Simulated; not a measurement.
# Levels of theory for the phonons of CoPS3 (C2/m), part 2 of 2

Aim: how much do the phonons of CoPS3 (C2/m) hang on the functional and the potentials, and what does each cost?

DFT PBEsol, scalar-relativistic, plane waves, PAW (the session's first sound run).

So far: Starting point; Bringing the structure to rest.

**3. Tight relaxation**

Phonons need a cell at rest on their own settings, so the relaxation is repeated with tight tolerances on forces and stress on the k mesh and occupations of the first response run.

input.yaml reads:

```yaml
crystal:
  lattice:
    - [2.8709337341, -4.962189168, 0.0026470499]
    - [2.8709337341, 4.962189168, 0.0026470499]
    - [-1.9138811922, 0.0, 6.1273595926]
  atoms:
    - { symbol: Co, position: [0.3329668668, 0.6670331332, 0.5] }
    - { symbol: Co, position: [0.6670331332, 0.3329668668, 0.5] }
    - { symbol: P, position: [0.0608782033, 0.0608782033, 0.6816099598] }
    - { symbol: P, position: [0.9391217967, 0.9391217967, 0.3183900402] }
    - { symbol: S, position: [0.0734555397, 0.441274063, 0.7189107918] }
    - { symbol: S, position: [0.558725937, 0.9265444603, 0.2810892082] }
    - { symbol: S, position: [0.2954550178, 0.2954550178, 0.2809464656] }
    - { symbol: S, position: [0.7045449822, 0.7045449822, 0.7190535344] }
    - { symbol: S, position: [0.441274063, 0.0734555397, 0.7189107918] }
    - { symbol: S, position: [0.9265444603, 0.558725937, 0.2810892082] }
kpoints:
  mp_grid: { grid: [6, 6, 6] }
hamiltonian:
  xc: pbesol
scf:
  occupations: { method: methfessel_paxton, width: 0.15 }
output:
  forces: true
  stress: true
  eigenvalues: true
relax:
  adjacent_minimum: "off"
  f_tol: 0.001
  max_steps: 60
  cell: { stress_tol: 0.01 }
```

Command:

```console
> dft run input.yaml --threads 16 --pin off --max-ram 61440MiB --backend cuda --events-out ev --progress --plain --runs-dir out
```

Numbers of over 12 decimals in the logs are rounded to 6 here.

What it wrote:

```text
[...]
GPU FFT provider: cuFFT
GPU libraries: cuBLAS 13.8.1, cuFFT 12.4.0, cuSOLVER 12.3.2
[...]
Crystal: 10 atoms, lattice volume = 174.632 Å³
Basis set: ecut = 420 eV, 3417 PW (Γ), exchange–correlation on 80×80×90 points (8 copies of the dense FFT grid, shifted against one another)
[...]
- { symbol: P, position: [0.060227, 0.060227, 0.681884] }
    - { symbol: P, position: [0.939773, 0.939773, 0.318116] }
    - { symbol: S, position: [0.072586, 0.440548, 0.718950] }
    - { symbol: S, position: [0.559452, 0.927414, 0.281050] }
    - { symbol: S, position: [0.296518, 0.296518, 0.280892] }
    - { symbol: S, position: [0.703482, 0.703482, 0.719108] }
    - { symbol: S, position: [0.440548, 0.072586, 0.718950] }
    - { symbol: S, position: [0.927414, 0.559452, 0.281050] }
[key lines of the parts left out:]
SCF converged after 8 iterations
Free energy (F): -16978.500777 eV
Fermi energy:    8.732318 eV
P = ⅓ Tr σ = 0.0011 GPa (0.011 kbar)
```

The job ended after 7.1 s (1 × NVIDIA GB200 with 16 threads of Arm Neoverse V2, shared host; peak memory 1.1 GiB).

Relaxation path:

```tsv
step	energy less that of the first step (eV)	largest force component (eV/Å)	pressure (GPa)	volume (Å³)
1	0.0000	0.0088	0.00	174.63
2	0.0000	0.0044	0.00	174.61
3	-0.0001	0.0047	0.00	174.50
4	-0.0001	0.0042	0.00	174.50
5	-0.0001	0.0016	0.00	174.51
6	-0.0001	0.0006	0.00	174.53
7*	-0.0001	0.0006	0.00	174.53
```

Relaxation steps marked * repeat the geometry before them on a plane-wave basis chosen anew for their cell, so energy and pressure can jump there.

The run keeps the 4 symmetry operations that it works with, so distortions that break them were not tested.

```tsv
cell as run	before	after	change
a (Å)	5.733	5.734	+0.0 %
b (Å)	5.733	5.734	+0.0 %
c (Å)	6.419	6.407	-0.2 %
α (°)	98.56	98.48	-0.1 %
β (°)	98.56	98.48	-0.1 %
γ (°)	119.90	119.91	+0.0 %
volume (Å³/atom)	17.46	17.45	-0.1 %
```

Final coordinates:

```cif
data_structure
_symmetry_space_group_name_H-M 'P 1'
_symmetry_Int_Tables_number 1
_cell_length_a 5.7341
_cell_length_b 5.7341
_cell_length_c 6.4074
_cell_angle_alpha 98.476
_cell_angle_beta 98.476
_cell_angle_gamma 119.907
_cell_volume 174.53
loop_
_atom_site_label
_atom_site_type_symbol
_atom_site_fract_x
_atom_site_fract_y
_atom_site_fract_z
_atom_site_occupancy
Co1 Co 0.33296 0.66704 0.50000 1
Co2 Co 0.66704 0.33296 0.50000 1
P3 P 0.06023 0.06023 0.68188 1
P4 P 0.93977 0.93977 0.31812 1
S5 S 0.07259 0.44055 0.71895 1
S6 S 0.55945 0.92741 0.28105 1
S7 S 0.29652 0.29652 0.28089 1
S8 S 0.70348 0.70348 0.71911 1
S9 S 0.44055 0.07259 0.71895 1
S10 S 0.92741 0.55945 0.28105 1
```

Numbers from this step:

```yaml
pressure: 0.001078 GPa
volume_per_atom: 17.45 Å³
```

The largest force component left is 0.64 meV/Å and the pressure is 0.001 GPa, within the tolerances set. The cell now holds 17.45 Å³/atom.

**4. Phonons at this level, level PBEsol, PAW**

Phonons at the base level, against which the other rungs are read.

input.yaml reads:

```yaml
crystal:
  lattice:
    - [2.8710438887, -4.9635539913, 0.0078121469]
    - [2.8710438887, 4.9635539913, 0.0078121469]
    - [-1.9029225583, 0.0, 6.1183201866]
  atoms:
    - { symbol: Co, position: [0.3329577563, 0.6670422437, 0.5] }
    - { symbol: Co, position: [0.6670422437, 0.3329577563, 0.5] }
    - { symbol: P, position: [0.060226606, 0.060226606, 0.681883869] }
    - { symbol: P, position: [0.939773394, 0.939773394, 0.318116131] }
    - { symbol: S, position: [0.0725863739, 0.4405483918, 0.7189502272] }
    - { symbol: S, position: [0.5594516082, 0.9274136261, 0.2810497728] }
    - { symbol: S, position: [0.2965179005, 0.2965179005, 0.2808919385] }
    - { symbol: S, position: [0.7034820995, 0.7034820995, 0.7191080615] }
    - { symbol: S, position: [0.4405483918, 0.0725863739, 0.7189502272] }
    - { symbol: S, position: [0.9274136261, 0.5594516082, 0.2810497728] }
kpoints:
  mp_grid: { grid: [6, 6, 6] }
hamiltonian:
  xc: pbesol
scf:
  occupations: { method: methfessel_paxton, width: 0.15 }
output:
  eigenvalues: true
phonons:
  method: dfpt
```

What it wrote:

```text
[...]
GPU FFT provider: cuFFT
GPU libraries: cuBLAS 13.8.1, cuFFT 12.4.0, cuSOLVER 12.3.2
[...]
Crystal: 10 atoms, lattice volume = 174.527 Å³
Basis set: ecut = 420 eV, 3425 PW (Γ), exchange–correlation on 80×80×90 points (8 copies of the dense FFT grid, shifted against one another)
Bands: 50, of which v1, the nominal top of the filled ones, is band 40 counted from 1 (39 counted from 0)
Symmetry: 4 space group operations
k-points: 112 of 216 (irreducible under 1 space group operation, time reversal used)
[...]
GPU buffer pool allocated for 72000 grid points (all kernels)
[...]
SCF iter   1: F=—  HF=-16978.547482 eV  |F-HF|=—  |Δ(HF+E_count)|=         —  Δρ=1.02e-2  dr2=2.00e-1  ethr=1.77e-3  ⟨swp⟩=10.6  Hψ=30430  notcnv=0
[...]
SCF iter  12: F=-16978.500777 eV  HF=-16978.500777 eV  |F-HF|=0.00e0  |Δ(HF+E_count)|=  4.73e-11  S|Δr|=    0.00e0  Δρ=6.62e-8  dr2=6.49e-12  ethr=1.00e-12  ⟨swp⟩=13.0  Hψ=43988  notcnv=0
SCF 1 converged in 12 iterations: F = -16978.500777 eV  dr2 = 6.49e-12
[...]
NSCF: frozen V_eff on 68 k-points, pencils in batches of 32, up to order 200
[...]
NSCF: frozen V_eff on 68 k-points
[...]
DFPT response loops at q = (0, 0, 0) (fractional): preconditioner auto → Kerker (q_TF=auto, 2.396 Å⁻¹) (partly filled bands, converged f_vac=0.036); β = 1.00, the filter's whole step (`scf.mixing.beta` (0.50) is not read by the response loops under this deck's `scf.mixing.preconditioner`; to damp them name `kerker` or `kerker_dos`, under which they read `scf.mixing.beta`, and type it under 1.00, their step now; both keys bind the ground state too); Anderson in place of MSR1; while a model of the screening serves, it and β = 1 on shorter waves in the place of filter and β
SCF converged after 12 iterations
[...]
Free energy (F): -16978.500777 eV
[...]
Internal energy: -16978.498100 eV  (E = F + TS)
E sigma→0 (E₀):  -16978.500108 eV
Entropy (-TS):   -0.002678 eV (-0.268 meV/atom)
Fermi energy:    8.732318 eV
[...]
--- Band table (eV; the first three rows and the last of 112) ---
  k-point 0: bands = [... 36 lower, 7.2922, 7.3099, 7.4583, 8.8519, 9.0124, 9.3576, 9.5996, 9.6569, ... 6 higher]
  k-point 1: bands = [... 36 lower, 7.2980, 7.3011, 7.6207, 8.9059, 8.9719, 9.4409, 9.6161, 9.6487, ... 6 higher]
  k-point 2: bands = [... 36 lower, 7.2917, 7.3057, 7.7263, 8.8938, 9.0095, 9.5096, 9.6303, 9.6672, ... 6 higher]
  k-point 111: bands = [... 36 lower, 7.2186, 7.5627, 7.6395, 8.2626, 8.7967, 9.2844, 9.4371, 9.8128, ... 6 higher]
--- Phonons (Γ-DFPT): 12 representative perturbations + reference (Σ response iterations 94) ---
  ASR residual: 4.838e-5 → 0.000e0 eV/Å²; symmetrization residual: 1.304e-9 eV/Å²
  ASR residual per site (eV/Å²): 4.84e-5 4.84e-5 3.11e-5 3.11e-5 1.39e-5 1.39e-5 1.03e-5 1.03e-5 1.39e-5 1.39e-5
  Γ frequencies (cm⁻¹): -116.35 0.00 0.00 0.00 149.95 163.18 164.73 203.93 207.27 208.13 210.36 219.70 225.19 225.34 255.50 256.80 259.46 281.96 283.63 288.01 298.40 299.13 299.64 306.37 367.24 420.87 428.72 433.34 439.28 446.34
  non-analytic LO–TO correction: not included (Born effective charges unavailable; polar crystals: no LO–TO splitting at Γ)
```

Run time: 11 s. Hardware: 1 × NVIDIA GB200 with 16 threads; peak memory 5.2 GiB.

Numbers from this step:

- sum-rule residual before enforcement: 4.84e-5 eV/Å²
- point group: 2/m
- highest optical mode at the zone centre (no LO-TO term): 446.3 cm⁻¹
- lowest optical zone-centre mode: -116.3 cm⁻¹

Patterns of degenerate modes are one choice out of their space. The modes at Γ (shares of kinetic energy by element, %) (negative means imaginary):

```tsv
mode	frequency (cm⁻¹)	symmetry	Co %	P %	S %
1	-116.3	Bu	3	53	44
2	0.0	acoustic	32	17	52
3	0.0	acoustic	32	17	52
4	0.0	acoustic	32	17	52
5	149.9	Bg	56	0	43
6	163.2	Ag	23	12	65
7	164.7	Bg	24	12	64
8	203.9	Bu	12	10	78
9	207.3	Au	12	11	76
10	208.1	Ag	23	14	64
11	210.4	Bg	23	14	63
12	219.7	Ag	0	4	96
13	225.2	Au	1	13	86
14	225.3	Bu	1	14	84
15	255.5	Bg	4	3	94
16	256.8	Ag	1	3	96
17	259.5	Bu	53	13	35
18	282.0	Ag	52	2	46
19	283.6	Bg	50	3	47
20	288.0	Au	1	0	99
21	298.4	Bg	43	0	57
22	299.1	Bu	55	2	43
23	299.6	Au	55	2	44
24	306.4	Ag	0	8	91
25	367.2	Bu	13	17	70
26	420.9	Ag	1	71	28
27	428.7	Bg	1	67	32
28	433.3	Ag	0	86	14
29	439.3	Bu	0	57	43
30	446.3	Au	0	57	43
```

Displacements in mode 1 (-116.3 cm⁻¹), the largest set to 1:
```
Co1  0.00  0.00 -0.16
Co2  0.00  0.00 -0.16
P3  -0.01  0.00  1.00
P4  -0.01  0.00  1.00
S5   0.24  0.39 -0.22
S6   0.24 -0.39 -0.22
S7  -0.48  0.00 -0.23
S8  -0.48  0.00 -0.23
S9   0.24 -0.39 -0.22
S10  0.24  0.39 -0.22
```

Displacements in mode 15 (255.5 cm⁻¹), the largest set to 1:
```
Co1 -0.20  0.00 -0.01
Co2  0.20  0.00  0.01
P3   0.00  0.25  0.00
P4   0.00 -0.25  0.00
S5   0.62  0.12  0.33
S6   0.62 -0.12  0.33
S7   0.00  1.00  0.00
S8   0.00 -1.00  0.00
S9  -0.62  0.12 -0.33
S10 -0.62 -0.12 -0.33
```

Acoustic zeros apart, the lowest mode solved is imaginary, 116.3i cm⁻¹, so the energy falls along it.

**5. Relaxation at the next level**

LDA is the simplest rung. It overbinds, so a smaller cell is to be expected. The cell is relaxed at this level first, starting from the base cell; the level goes from PBEsol, PAW to LDA, PAW.

This step: DFT LDA, scalar-relativistic, plane waves, PAW.

input.yaml, as its differences from that of step 4:

```diff
@@ -19,3 +19,3 @@
 hamiltonian:
-  xc: pbesol
+  xc: lda
 scf:
@@ -23,4 +23,9 @@
 output:
+  forces: true
+  stress: true
   eigenvalues: true
-phonons:
-  method: dfpt
+relax:
+  adjacent_minimum: "off"
+  f_tol: 0.001
+  max_steps: 60
+  cell: { stress_tol: 0.01 }
```

What it wrote:

```text
[...]
GPU FFT provider: cuFFT
GPU libraries: cuBLAS 13.8.1, cuFFT 12.4.0, cuSOLVER 12.3.2
[...]
Crystal: 10 atoms, lattice volume = 174.527 Å³
Basis set: ecut = 420 eV, 3425 PW (Γ)
Bands: 50, of which v1, the nominal top of the filled ones, is band 40 counted from 1 (39 counted from 0)
Symmetry: 4 space group operations
[...]
k-points: 68 of 216
[...]
- { symbol: P, position: [0.063037, 0.063037, 0.691327] }
    - { symbol: P, position: [0.936963, 0.936963, 0.308673] }
    - { symbol: S, position: [0.076268, 0.445663, 0.728089] }
    - { symbol: S, position: [0.554337, 0.923732, 0.271911] }
    - { symbol: S, position: [0.297044, 0.297044, 0.272170] }
    - { symbol: S, position: [0.702956, 0.702956, 0.727830] }
    - { symbol: S, position: [0.445663, 0.076268, 0.728089] }
    - { symbol: S, position: [0.923732, 0.554337, 0.271911] }
[key lines of the parts left out:]
SCF converged after 8 iterations
Free energy (F): -16797.915936 eV
Fermi energy:    9.477074 eV
P = ⅓ Tr σ = -0.0024 GPa (-0.024 kbar)
```

Elapsed: 12 s, on 1 × NVIDIA GB200 with 16 threads; peak memory 1.1 GiB.

Relaxation path:

```tsv
step	energy less that of the first step (eV)	largest force component (eV/Å)	pressure (GPa)	volume (Å³)
1	0.0000	0.1809	-2.58	174.53
2	-0.0556	0.1456	-0.76	165.65
3	-0.0645	0.0606	0.33	162.88
4	-0.0650	0.0490	0.11	164.08
5	-0.0657	0.0267	-0.01	163.93
6	-0.0660	0.0086	0.00	163.77
7	-0.0661	0.0034	0.00	163.73
8	-0.0661	0.0031	0.00	163.72
9	-0.0661	0.0018	0.00	163.72
10	-0.0661	0.0001	0.00	163.72
11*	-0.0636	0.0004	-0.02	163.72
12	-0.0637	0.0028	0.00	163.57
13	-0.0637	0.0009	0.00	163.55
14*	-0.0636	0.0009	0.00	163.55
```

Relaxation steps marked * repeat the geometry before them on a plane-wave basis chosen anew for their cell, so energy and pressure can jump there.

Forces are held to the 4 operations that the run works with; a distortion that breaks them can't arise in this run.

```tsv
cell as run	before	after	change
a (Å)	5.734	5.695	-0.7 %
b (Å)	5.734	5.695	-0.7 %
c (Å)	6.407	6.099	-4.8 %
α (°)	98.48	98.86	+0.4 %
β (°)	98.48	98.86	+0.4 %
γ (°)	119.91	119.69	-0.2 %
volume (Å³/atom)	17.45	16.35	-6.3 %
```

The atoms that moved most (Å, as changes of fractional coordinates times the final cell):

```tsv
atom	dx	dy	dz	length
P4	0.002	0.000	-0.055	0.055
P3	-0.002	0.000	0.055	0.055
S8	-0.019	0.000	0.051	0.054
S7	0.019	0.000	-0.051	0.054
S10	-0.008	-0.007	-0.053	0.054
S6	-0.008	0.007	-0.053	0.054
S9	0.008	-0.007	0.053	0.054
S5	0.008	0.007	0.053	0.054
```

The relaxed structure:

```cif
data_structure
_symmetry_space_group_name_H-M 'P 1'
_symmetry_Int_Tables_number 1
_cell_length_a 5.6946
_cell_length_b 5.6946
_cell_length_c 6.0994
_cell_angle_alpha 98.861
_cell_angle_beta 98.861
_cell_angle_gamma 119.694
_cell_volume 163.55
loop_
_atom_site_label
_atom_site_type_symbol
_atom_site_fract_x
_atom_site_fract_y
_atom_site_fract_z
_atom_site_occupancy
Co1 Co 0.33241 0.66759 0.50000 1
Co2 Co 0.66759 0.33241 0.50000 1
P3 P 0.06304 0.06304 0.69133 1
P4 P 0.93696 0.93696 0.30867 1
S5 S 0.07627 0.44566 0.72809 1
S6 S 0.55434 0.92373 0.27191 1
S7 S 0.29704 0.29704 0.27217 1
S8 S 0.70296 0.70296 0.72783 1
S9 S 0.44566 0.07627 0.72809 1
S10 S 0.92373 0.55434 0.27191 1
```

Numbers from this step:

```yaml
pressure: -0.002441 GPa
volume_per_atom: 16.35 Å³
```

The volume is 16.35 Å³/atom, -6.3 % against the base level.

**6. Phonons at this level, level LDA, PAW**

Phonons at this level's own cell.

input.yaml reads:

```yaml
crystal:
  lattice:
    - [2.8604828078, -4.9240755291, 0.0099058109]
    - [2.8604828078, 4.9240755291, 0.0099058109]
    - [-1.8905921889, 0.0, 5.7990217891]
  atoms:
    - { symbol: Co, position: [0.3324082979, 0.6675917021, 0.5] }
    - { symbol: Co, position: [0.6675917021, 0.3324082979, 0.5] }
    - { symbol: P, position: [0.063036643, 0.063036643, 0.691326879] }
    - { symbol: P, position: [0.936963357, 0.936963357, 0.308673121] }
    - { symbol: S, position: [0.0762679685, 0.4456632097, 0.728088967] }
    - { symbol: S, position: [0.5543367903, 0.9237320315, 0.271911033] }
    - { symbol: S, position: [0.2970440638, 0.2970440638, 0.2721702318] }
    - { symbol: S, position: [0.7029559362, 0.7029559362, 0.7278297682] }
    - { symbol: S, position: [0.4456632097, 0.0762679685, 0.728088967] }
    - { symbol: S, position: [0.9237320315, 0.5543367903, 0.271911033] }
kpoints:
  mp_grid: { grid: [6, 6, 6] }
hamiltonian:
  xc: lda
scf:
  occupations: { method: methfessel_paxton, width: 0.15 }
output:
  eigenvalues: true
phonons:
  method: dfpt
```

What it wrote:

```text
[...]
GPU FFT provider: cuFFT
GPU libraries: cuBLAS 13.8.1, cuFFT 12.4.0, cuSOLVER 12.3.2
[...]
Crystal: 10 atoms, lattice volume = 163.546 Å³
Basis set: ecut = 420 eV, 3215 PW (Γ), exchange–correlation on 80×80×90 points (8 copies of the dense FFT grid, shifted against one another)
Bands: 50, of which v1, the nominal top of the filled ones, is band 40 counted from 1 (39 counted from 0)
[...]
k-point 1: bands = [... 36 lower, 7.9787, 7.9882, 8.4485, 9.6165, 9.7048, 10.2110, 10.3912, 10.4638, ... 6 higher]
  k-point 2: bands = [... 36 lower, 7.9733, 7.9910, 8.5303, 9.6015, 9.7793, 10.2375, 10.4405, 10.4946, ... 6 higher]
  k-point 111: bands = [... 36 lower, 7.8771, 8.2728, 8.3844, 8.9886, 9.6310, 9.9949, 10.1771, 10.5141, ... 6 higher]
[...]
ASR residual: 4.276e-5 → 0.000e0 eV/Å²; symmetrization residual: 1.093e-9 eV/Å²
[...]
[key lines of the parts left out:]
SCF converged after 13 iterations
Free energy (F): -16797.915945 eV
Fermi energy:    9.477074 eV
```

Wall time 10 s (1 × NVIDIA GB200 with 16 threads); peak memory 4.9 GiB; 35 s of CPU time.

This step gave:

```yaml
sum_rule_residual_before_enforcement: 4.28e-5 eV/Å²
highest_optical_mode_at_the_zone_centre_no_lo_to_term: 444.7 cm⁻¹
lowest_optical_zone_centre_mode: -113.6 cm⁻¹
```

Patterns of degenerate modes are one choice out of their space. The modes at Γ (shares of kinetic energy by element, %) (negative means imaginary):

```tsv
mode	frequency (cm⁻¹)	symmetry	Co %	P %	S %
1	-113.6	Bu	3	54	43
2	0.0	acoustic	32	17	52
3	0.0	acoustic	32	17	52
4	0.0	acoustic	32	17	52
5	152.3	Bg	56	0	43
6	169.8	Ag	23	14	64
7	170.4	Bg	26	14	61
8	206.6	Ag	21	12	67
9	208.0	Bu	13	14	74
10	212.2	Au	13	18	69
11	214.1	Bg	23	15	62
12	221.2	Ag	1	7	92
13	232.9	Bu	2	12	87
14	233.1	Au	0	8	92
15	255.3	Bg	3	1	96
16	259.5	Ag	0	1	99
17	270.7	Bu	47	13	39
18	293.0	Ag	52	1	47
19	295.0	Bg	49	2	49
20	300.4	Au	1	0	99
21	308.3	Bu	55	2	43
22	310.2	Au	54	1	44
23	312.2	Ag	2	7	92
24	312.3	Bg	42	0	58
25	364.3	Bu	17	16	68
26	406.0	Ag	1	75	25
27	424.4	Bg	1	68	31
28	427.8	Bu	0	57	43
29	427.9	Ag	0	85	15
30	444.7	Au	0	56	44
```

The highest optical mode at the zone centre (no LO-TO term) is 444.7 cm⁻¹, -1.6 cm⁻¹ against the base run, at a volume -6.3 % from the base. Acoustic zeros apart, the lowest mode solved is imaginary, 113.6i cm⁻¹, so the energy falls along it.

**7. Results**

- highest optical mode at the zone centre (no LO-TO term), PBEsol, PAW: 446 cm⁻¹
- highest optical mode at the zone centre (no LO-TO term), LDA, PAW: 445 cm⁻¹

In words: Across the rungs the highest optical mode at the zone centre (no LO-TO term) spans 445 cm⁻¹ (LDA, PAW) to 446 cm⁻¹ (PBEsol, PAW), a spread of 0.4 % of the base value, while the cell spans 16.35 (LDA, PAW) to 17.45 Å³/atom (PBEsol, PAW). The structure has imaginary modes at every level. The lowest optical mode at Γ spans -116 cm⁻¹ (PBEsol, PAW) to -114 cm⁻¹ (LDA, PAW) (negative means imaginary). Starting moments collapsed in an early step, and the later runs are non-magnetic; if the real compound is magnetic, its cell and modes can differ much. With no gap, or one that is small against the smearing, the frequencies hang on the k mesh and the smearing, most of all near Kohn anomalies. The phonon runs are without spin polarisation, although Co often carries a moment. These are harmonic frequencies at zero temperature: anharmonic shifts, linewidths and thermal expansion are left out.

[Logs are printed without paths, hosts, clocks, repeated set-up lines and the standing remarks that a program may print on its own settings, such as how far it seeks lower states.]

[Hosts, paths, dates, database ids (printed as entryN), source tags and the programs' standing remarks are cut or masked in the printed files.]
